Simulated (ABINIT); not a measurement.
# Beyond one shot: K2S (Fm-3m)

How far does self-consistency move the gap of K2S (Fm-3m)?

Method: PBE and many-body steps on it, plane waves, in ABINIT 10.8.3.

### Step 1. Starting point

The structure is cubic, space group Fm-3m (No. 225). The conventional cell has a = 7.391 Å, b = 7.391 Å, c = 7.391 Å, α = 90.00°, β = 90.00°, γ = 90.00°. Nearest to K lie 4 S at 3.20 Å. S has 8 K at 3.20 Å nearest. Farther neighbours and most contacts between anions are not listed.

The cell and positions come from the Crystallography Open Database and are kept as given unless a step says otherwise.

### Step 2. Empty states on the mesh, 2×2×2 mesh, 84 bands

This step: ABINIT 10.8.3; DFT, PBE, plane waves, norm-conserving pseudopotentials.

The sums over transitions need many empty states on a uniform mesh; this step solves for them.

The input, run.abi:

```
acell 3*1.0 Angstrom
rprim 
  -0.000000000000 3.695500000000 3.695500000000
  3.695500000000 -0.000000000000 3.695500000000
  3.695500000000 3.695500000000 -0.000000000000
ntypat 2
znucl 19 16
natom 3
typat 1 1 2
xred 
  0.250000000000 0.250000000000 0.250000000000
  0.750000000000 0.750000000000 0.750000000000
  0.000000000000 0.000000000000 0.000000000000
pp_dirpath "pseudos"
pseudos "K.upf, S.upf"
ecut 33
ngkpt 2 2 2
nshiftk 1
shiftk 0 0 0
kptopt 1
chksymbreak 0
iscf -2
irdden 1
istwfk *1
nband 84
nbdbuf 6
tolwfr 1e-09
nstep 60
prtvol 0
indata_prefix "in"
outdata_prefix "out"
tmpdata_prefix "tmp"
```

The run is started by

```bash
$ OMP_NUM_THREADS=1 mpirun -n 4 abinit run.abi > log
```

Numbers of over 12 decimals in the logs are rounded to 6 here.

Log:

```text
.Version 10.8.3 of ABINIT. v10.8.2 released Aug 2026.

 Symmetries : space group Fm -3 m (#225); Bravais cF (face-center cubic)
[... echo of the input left out ...]
== DATASET  1 ==================================================================
-   mpi_nproc: 4, omp_nthreads: 1 (-1 if OMP is not activated)
-    --> not optimal distribution: autoparal keyword recommended in input file <--

--- !DatasetInfo
iteration_state: {dtset: 1, }
dimensions: {natom: 3, nkpt: 3, mband: 84, nsppol: 1, nspinor: 1, nspden: 1, mpw: 6218, }
cutoff_energies: {ecut:  33.0, pawecutdg:  -1.0, }
[...]
1.23358    1.23358    1.23358    1.29179    1.29179    1.29179    1.38494    1.38494
   1.38494    1.40669    1.40669    1.44158    1.44158    1.45274    1.56431    1.56431
   1.56436    1.57628    1.57628    1.57695
 prteigrs : prtvol=0 or 1, do not print more k-points.

== END DATASET(S) ==============================================================
================================================================================

 -outvars: echo values of variables after computation  --------
            nband          84
             nkpt           3
          spgroup         225
 [... the other variables as echoed above ...]

 Calculation completed.
```

Run time: 18 s. Hardware: 4 MPI ranks of Arm Neoverse V1, shared host; peak memory 0.32 GiB; 73 s of CPU time.

Numbers from this step:

* gap: 2.395 eV
* k of the valence top: 0.5, 0.5, 0
* k of the conduction bottom: 0, 0, 0
* least direct gap: 2.597 eV
* k points computed: 3
* lowest point of the top converged band, above the valence top: 37.72 eV

On this mesh the gap is 2.395 eV.

The density comes from a self-consistent run that is not shown.

### Step 3. Screening, 2×2×2 mesh, 78 bands, screening to 106.1 eV

The RPA dielectric matrix is built and inverted for each q.

This step: RPA screening on PBE, plane waves, norm-conserving pseudopotentials.

Changes to run.abi since step 2:

```diff
@@ -21,10 +21,11 @@
 chksymbreak 0
-iscf -2
-irdden 1
 istwfk *1
-nband 84
-nbdbuf 6
-tolwfr 1e-09
-nstep 60
-prtvol 0
+occopt 1
+irdwfk 1
+optdriver 3
+nband 78
+ecuteps 3.9
+inclvkb 2
+awtr 1
+symchi 1
 indata_prefix "in"
```

Log:

```text
.Version 10.8.3 of ABINIT. v10.8.2 released Aug 2026.

 Symmetries : space group Fm -3 m (#225); Bravais cF (face-center cubic)
[... echo of the input left out ...]
== DATASET  1 ==================================================================
-   mpi_nproc: 4, omp_nthreads: 1 (-1 if OMP is not activated)

--- !DatasetInfo
iteration_state: {dtset: 1, }
dimensions: {natom: 3, nkpt: 3, mband: 78, nsppol: 1, nspinor: 1, nspden: 1, mpw: 6218, }
cutoff_energies: {ecut:  33.0, pawecutdg:  -1.0, }
electrons: {nelect:   2.40000000E+01, charge:   0.00000000E+00, occopt:   1.00000000E+00, tsmear:   1.00000000E-02, }

 SCREENING: Calculation of the susceptibility and dielectric matrices

 Based on a program developped by R.W. Godby, V. Olevano, G. Onida, and L. Reining.
 Incorporated in ABINIT by V. Olevano, G.-M. Rignanese, and M. Torrent.
.Using double precision arithmetic ; gwpc =  8

[... cell and pseudopotentials left out ...]
--------------------------------------------------------------------------------

 ==== K-mesh for the wavefunctions ====
 Number of points in the irreducible wedge :     3
[... list of points left out ...]
 Together with 48 symmetry operations and time-reversal symmetry
 yields     8 points in the full Brillouin Zone.

 ==== Q-mesh for the screening function ====
 Number of points in the irreducible wedge :     3
[... list of points left out ...]
 Together with 48 symmetry operations and time-reversal symmetry
 yields     8 points in the full Brillouin Zone.

 setmesh: FFT mesh size selected  =    36x   36x   36
          total number of points  =        46656

 vcoul_init : cutoff-mode = AUXILIARY_FUNCTION
 q-points for optical limit:   1
     1)      0.000010    0.000020    0.000030

- screening: taking advantage of time-reversal symmetry
- Maximum band index for partially occupied states nbvw = 12
- Remaining bands to be divided among processors   nbcw = 66
- Number of bands treated by each node ~16

 Number of electrons calculated from density =   24.0000; Expected =   24.0000
 average of density, n =  0.035234
 r_s =    1.8923
 omega_plasma =   18.1067 [eV]

 calculating chi0 at frequencies [eV] :
  1    0.000000E+00    0.000000E+00
  2    0.000000E+00    1.810665E+01

--------------------------------------------------------------------------------
  q-point number  1        q = ( 0.000000, 0.000000, 0.000000) [r.l.u.]
--------------------------------------------------------------------------------
[... chi0 elements left out ...]
 For q-point:  0.000010 0.000020 0.000030
  dielectric constant =   3.5103
  dielectric constant without local fields =   4.2850

  Average fulfillment of the sum rule on Im[epsilon] for q-point    1 :     57.49  [%]
[... wings left out ...]
  q-point number  2        q = ( 0.500000, 0.000000, 0.000000) [r.l.u.]
--------------------------------------------------------------------------------
[... chi0 elements left out ...]
  Average fulfillment of the sum rule on Im[epsilon] for q-point    2 :     64.51  [%]

 [... 1 further q-points ...]
```

It took 6.5 s on 4 MPI ranks; peak memory 0.72 GiB.

Numbers from this step:

```yaml
eps_infinity_with_local_fields_on_this_mesh_along_the_program_s_q_direction: 3.510
the_same_without_local_fields: 4.285
plasma_frequency: 18.11 eV
plane_waves_in_the_screening_matrix: 259
```

Local fields lower ε∞ by 18 %. On a Γ-centred mesh this coarse the value itself is usually too large, while a short band sum pulls it down.

### Step 4. G0W0

The self-energy is evaluated for the states that the input lists, and the levels follow from it, in one-shot runs by the linearised quasiparticle equation.

This step: G0W0 on PBE, plane waves, norm-conserving pseudopotentials.

Changes to run.abi since step 3:

```diff
@@ -24,8 +24,17 @@
 irdwfk 1
-optdriver 3
+optdriver 4
 nband 78
+gwcalctyp 0
+ecutsigx 33
+symsigma 1
+nkptgw 2
+kptgw 
+  0.5000000000 0.5000000000 0.0000000000
+  0.0000000000 0.0000000000 0.0000000000
+bdgw 
+  11 14
+  10 15
 ecuteps 3.9
-inclvkb 2
-awtr 1
-symchi 1
+irdscr 1
+ppmodel 1
 indata_prefix "in"
```

Log:

```text
.Version 10.8.3 of ABINIT. v10.8.2 released Aug 2026.

 Symmetries : space group Fm -3 m (#225); Bravais cF (face-center cubic)
[... echo of the input left out ...]
== DATASET  1 ==================================================================
-   mpi_nproc: 4, omp_nthreads: 1 (-1 if OMP is not activated)

--- !DatasetInfo
iteration_state: {dtset: 1, }
dimensions: {natom: 3, nkpt: 3, mband: 78, nsppol: 1, nspinor: 1, nspden: 1, mpw: 6218, }
cutoff_energies: {ecut:  33.0, pawecutdg:  -1.0, }
electrons: {nelect:   2.40000000E+01, charge:   0.00000000E+00, occopt:   1.00000000E+00, tsmear:   1.00000000E-02, }

 SIGMA: Calculation of the GW corrections

 Based on a program developped by R.W. Godby, V. Olevano, G. Onida, and L. Reining.
 Incorporated in ABINIT by V. Olevano, G.-M. Rignanese, and M. Torrent.
.Using double precision arithmetic ; gwpc =  8

[... cell and pseudopotentials left out ...]
--------------------------------------------------------------------------------

 ==== K-mesh for the wavefunctions ====
 Number of points in the irreducible wedge :     3
[... list of points left out ...]
 Together with 48 symmetry operations and time-reversal symmetry
 yields     8 points in the full Brillouin Zone.

 ==== Q-mesh for screening function ====
 Number of points in the irreducible wedge :     3
[... list of points left out ...]
 Together with 48 symmetry operations and time-reversal symmetry
 yields     8 points in the full Brillouin Zone.

 vcoul_init : cutoff-mode = AUXILIARY_FUNCTION
 q-points for optical limit:   1
     1)      0.000010    0.000020    0.000030
 setmesh: FFT mesh size selected  =    54x   54x   54
          total number of points  =       157464

 Number of electrons calculated from density =   24.0000; Expected =   24.0000
 average of density, n =  0.035234
 r_s =    1.8923
 omega_plasma =   18.1067 [eV]

 === KS Band Gaps ===
  >>>> For spin  1
   Minimum direct gap =   2.5968 [eV], located at k-point      :   0.0000  0.0000  0.0000
   Fundamental gap    =   2.3953 [eV], Top of valence bands at :   0.5000  0.5000  0.0000
                                       Bottom of conduction at :   0.0000  0.0000  0.0000
 SIGMA fundamental parameters:
 PLASMON POLE MODEL  1
 number of plane-waves for SigmaX                 6183
 number of plane-waves for SigmaC and W            259
 number of plane-waves for wavefunctions          6183
 number of bands                                    78
 number of independent spin polarizations            1
 number of spinorial components                      1
 number of k-points in IBZ                           3
 number of q-points in IBZ                           3
 number of symmetry operations                      48
 number of k-points in BZ                            8
 number of q-points in BZ                            8
 number of frequencies for dSigma/dE                 9
 frequency step for dSigma/dE [eV]                0.25
 number of omega for Sigma on real axis              0
 max omega for Sigma on real axis  [eV]           0.00
 zcut for avoiding poles [eV]                     0.10

 EPSILON^-1 parameters (SCR file):
 dimension of the eps^-1 matrix on file            259
 dimension of the eps^-1 matrix used               259
 number of plane-waves for wavefunctions          6183
 number of bands                                    78
 number of q-points in IBZ                           3
 number of frequencies                               2
 number of real frequencies                          1
 number of imag frequencies                          1

 matrix elements of self-energy operator (all in [eV])

 Perturbative Calculation

--- !SelfEnergy_ee
iteration_state: {dtset: 1, }
kpoint     : [   0.500,    0.500,    0.000, ]
spin       : 1
KS_gap     :    3.516
QP_gap     :    4.837
Delta_QP_KS:    1.321
data: !SigmaeeData |
     Band     E0 <VxcDFT>   SigX SigC(E0)      Z dSigC/dE  Sig(E)    E-E0       E
       11   1.680 -12.042 -15.038   2.015   0.786  -0.273 -12.813  -0.770   0.910
       12   1.680 -12.042 -15.038   2.015   0.786  -0.273 -12.813  -0.770   0.910
       13   5.196  -5.893  -2.507  -2.734   0.845  -0.184  -5.342   0.551   5.747
       14   6.983  -8.456  -3.827  -2.941   0.835  -0.197  -7.046   1.410   8.393

--- !SelfEnergy_ee
iteration_state: {dtset: 1, }
kpoint     : [   0.000,    0.000,    0.000, ]
spin       : 1
KS_gap     :    2.597
QP_gap     :    3.910
Delta_QP_KS:    1.313
data: !SigmaeeData |
     Band     E0 <VxcDFT>   SigX SigC(E0)      Z dSigC/dE  Sig(E)    E-E0       E
       10   1.479 -11.640 -14.598   1.993   0.786  -0.272 -12.398  -0.759   0.720
       11   1.479 -11.640 -14.598   1.993   0.786  -0.272 -12.398  -0.759   0.720
       12   1.479 -11.640 -14.598   1.993   0.786  -0.272 -12.398  -0.759   0.720
       13   4.075  -6.259  -2.801  -2.799   0.841  -0.189  -5.704   0.554   4.630
       14   7.147  -8.988  -4.067  -2.897   0.835  -0.198  -7.298   1.689   8.837
       15   7.147  -8.988  -4.067  -2.897   0.835  -0.198  -7.298   1.689   8.837

== END DATASET(S) ==============================================================
================================================================================

 -outvars: echo values of variables after computation  --------
           etotal      0.0000000000E+00
            nband          78
             nkpt           3
          spgroup         225
 [... the other variables as echoed above ...]

 Calculation completed.
```

Elapsed: 5.8 s, on 4 MPI ranks; peak memory 0.87 GiB.

Numbers from this step:

```yaml
g0w0_gap_on_the_points_computed: 3.720 eV
starting_gap_on_the_mesh: 2.395 eV
k_of_the_valence_top: 0.5, 0.5, 0
k_of_the_conduction_bottom: 0, 0, 0
z_at_the_valence_top: 0.786
z_at_the_conduction_bottom: 0.841
least_direct_g0w0_gap_on_the_computed_points: 3.91 eV
```

The gap on the mesh goes from 2.40 eV to 3.72 eV, a correction of +1.32 eV.

### Step 5. evGW0, cycle 1

This step: evGW0 on PBE, plane waves, norm-conserving pseudopotentials.

Changes to run.abi since step 4:

```diff
@@ -26,12 +26,14 @@
 nband 78
-gwcalctyp 0
+gwcalctyp 10
 ecutsigx 33
 symsigma 1
-nkptgw 2
+nkptgw 3
 kptgw 
+  0.0000000000 0.0000000000 0.0000000000
+  0.5000000000 0.0000000000 0.0000000000
   0.5000000000 0.5000000000 0.0000000000
-  0.0000000000 0.0000000000 0.0000000000
 bdgw 
-  11 14
-  10 15
+  10 18
+  10 18
+  10 18
 ecuteps 3.9
```

Log:

```text
.Version 10.8.3 of ABINIT. v10.8.2 released Aug 2026.

 Symmetries : space group Fm -3 m (#225); Bravais cF (face-center cubic)
[... echo of the input left out ...]
== DATASET  1 ==================================================================
-   mpi_nproc: 4, omp_nthreads: 1 (-1 if OMP is not activated)

--- !DatasetInfo
iteration_state: {dtset: 1, }
dimensions: {natom: 3, nkpt: 3, mband: 78, nsppol: 1, nspinor: 1, nspden: 1, mpw: 6218, }
cutoff_energies: {ecut:  33.0, pawecutdg:  -1.0, }
electrons: {nelect:   2.40000000E+01, charge:   0.00000000E+00, occopt:   1.00000000E+00, tsmear:   1.00000000E-02, }

 SIGMA: Calculation of the GW corrections

 Based on a program developped by R.W. Godby, V. Olevano, G. Onida, and L. Reining.
 Incorporated in ABINIT by V. Olevano, G.-M. Rignanese, and M. Torrent.
.Using double precision arithmetic ; gwpc =  8

[... cell and pseudopotentials left out ...]
--------------------------------------------------------------------------------

 ==== K-mesh for the wavefunctions ====
 Number of points in the irreducible wedge :     3
[... list of points left out ...]
 Together with 48 symmetry operations and time-reversal symmetry
 yields     8 points in the full Brillouin Zone.

 ==== Q-mesh for screening function ====
 Number of points in the irreducible wedge :     3
[... list of points left out ...]
 Together with 48 symmetry operations and time-reversal symmetry
 yields     8 points in the full Brillouin Zone.

 vcoul_init : cutoff-mode = AUXILIARY_FUNCTION
 q-points for optical limit:   1
     1)      0.000010    0.000020    0.000030
 setmesh: FFT mesh size selected  =    54x   54x   54
          total number of points  =       157464

 Number of electrons calculated from density =   24.0000; Expected =   24.0000
[...]
--- !SelfEnergy_ee
iteration_state: {dtset: 1, }
kpoint     : [   0.500,    0.000,    0.000, ]
spin       : 1
KS_gap     :    4.798
QP_gap     :    6.197
Delta_QP_KS:    1.399
data: !SigmaeeData |
     Band     E_DFT   <VxcDFT>   E(N-1)  <Hhartree>   SigX  SigC[E(N-1)]    Z     dSigC/dE  Sig[E(N)]  DeltaE  E(N)_pert E(N)_diago
[...]
--- !SelfEnergy_ee
iteration_state: {dtset: 1, }
kpoint     : [   0.500,    0.500,    0.000, ]
spin       : 1
KS_gap     :    3.516
QP_gap     :    4.837
Delta_QP_KS:    1.321
data: !SigmaeeData |
     Band     E_DFT   <VxcDFT>   E(N-1)  <Hhartree>   SigX  SigC[E(N-1)]    Z     dSigC/dE  Sig[E(N)]  DeltaE  E(N)_pert E(N)_diago
[...]
17     9.286    -8.436     9.286    17.722    -3.485    -3.236     0.830    -0.205    -7.013     1.423    10.709    11.001
       18     9.286    -8.436     9.286    17.722    -3.485    -3.236     0.830    -0.205    -7.013     1.423    10.709    11.001

 New Fermi energy :        9.985721E-02 Ha ,    2.717253E+00 eV

 === QP Band Gaps ===
  >>>> For spin  1
   Minimum direct gap =   4.2205 [eV], located at k-point      :   0.0000  0.0000  0.0000
   Fundamental gap    =   4.0346 [eV], Top of valence bands at :   0.5000  0.5000  0.0000
                                       Bottom of conduction at :   0.0000  0.0000  0.0000

 writing QP data on file : out_QPS

 Convergence of QP corrections
 >>>>> For spin  1 <<<<<
.  kptgw no:  1; Maximum DeltaE = (   0.000   0.000) for band index:  6
.  kptgw no:  2; Maximum DeltaE = (   1.567   0.001) for band index:  8
.  kptgw no:  3; Maximum DeltaE = (   1.277   0.000) for band index:  6

== END DATASET(S) ==============================================================
================================================================================

 -outvars: echo values of variables after computation  --------
           etotal      0.0000000000E+00
            nband          78
             nkpt           3
          spgroup         225
 [... the other variables as echoed above ...]

 Calculation completed.
```

Elapsed: 12 s, on 4 MPI ranks; peak memory 0.99 GiB.

Numbers from this step:

```
quasiparticle gap on the points computed              : 4.035 eV
gap of the density functional on the mesh             : 2.395 eV
k of the valence top                                  : 0.5, 0.5, 0
k of the conduction bottom                            : 0, 0, 0
Z at the valence top                                  : 0.786
Z at the conduction bottom                            : 0.841
least direct quasiparticle gap on the computed points : 4.221 eV
```

Against G0W0 in ABINIT (2×2×2 mesh, 78 bands, screening to 106.1 eV, Godby-Needs plasmon pole), the gap moves by +0.315 eV. This first cycle still uses the starting levels; it takes the full correction, at all points of the mesh, and its linearised value is 3.720 eV.

### Step 6. evGW0, cycle 2

The corrected levels of the last cycle go back in.

Changes to run.abi since step 5:

```diff
@@ -41,2 +41,3 @@
 ppmodel 1
+irdqps 1
 indata_prefix "in"
```

Log:

```text
.Version 10.8.3 of ABINIT. v10.8.2 released Aug 2026.

 Symmetries : space group Fm -3 m (#225); Bravais cF (face-center cubic)
[... echo of the input left out ...]
== DATASET  1 ==================================================================
-   mpi_nproc: 4, omp_nthreads: 1 (-1 if OMP is not activated)

--- !DatasetInfo
iteration_state: {dtset: 1, }
dimensions: {natom: 3, nkpt: 3, mband: 78, nsppol: 1, nspinor: 1, nspden: 1, mpw: 6218, }
cutoff_energies: {ecut:  33.0, pawecutdg:  -1.0, }
[...]
Convergence of QP corrections
 >>>>> For spin  1 <<<<<
.  kptgw no:  1; Maximum DeltaE = (   0.000   0.000) for band index:  5
.  kptgw no:  2; Maximum DeltaE = (  -0.110   0.000) for band index:  9
.  kptgw no:  3; Maximum DeltaE = (  -0.080   0.000) for band index:  7

== END DATASET(S) ==============================================================
================================================================================

 -outvars: echo values of variables after computation  --------
           etotal      0.0000000000E+00
            nband          78
             nkpt           3
          spgroup         225
 [... the other variables as echoed above ...]

 Calculation completed.
```

The job ended after 12 s (4 MPI ranks; peak memory 0.93 GiB).

Numbers from this step:

```
quasiparticle gap on the points computed              : 3.928 eV
gap of the density functional on the mesh             : 2.395 eV
k of the valence top                                  : 0.5, 0.5, 0
k of the conduction bottom                            : 0, 0, 0
least direct quasiparticle gap on the computed points : 4.117 eV
```

Against the cycle before, the gap moves by −0.107 eV.

(Continued in part 2 of 3.)

[Paths, hosts, dates, memory and timing lines, banners, echoed tables and standing remarks are left out of the program output.]

[Logs are printed without paths, hosts, clocks, repeated set-up lines and the standing remarks that a program may print on its own settings, such as how far it seeks lower states.]

[Runs of the session that timed out or met a known fault of the program may be left out.]

[Hosts, paths, dates, database ids (printed as entryN), source tags and the programs' standing remarks are cut or masked in the printed files.]

[G0W0 gaps are taken among the corrected bands and points alone; a level outside them can change the order at an edge.]

[Where the unnamed code stands beside ABINIT at settings called matched, ABINIT's density can come from a denser mesh and the files from another edition; pairs whose starting gaps differed by over 0.03 eV were left out, so agreement reads better than it is.]
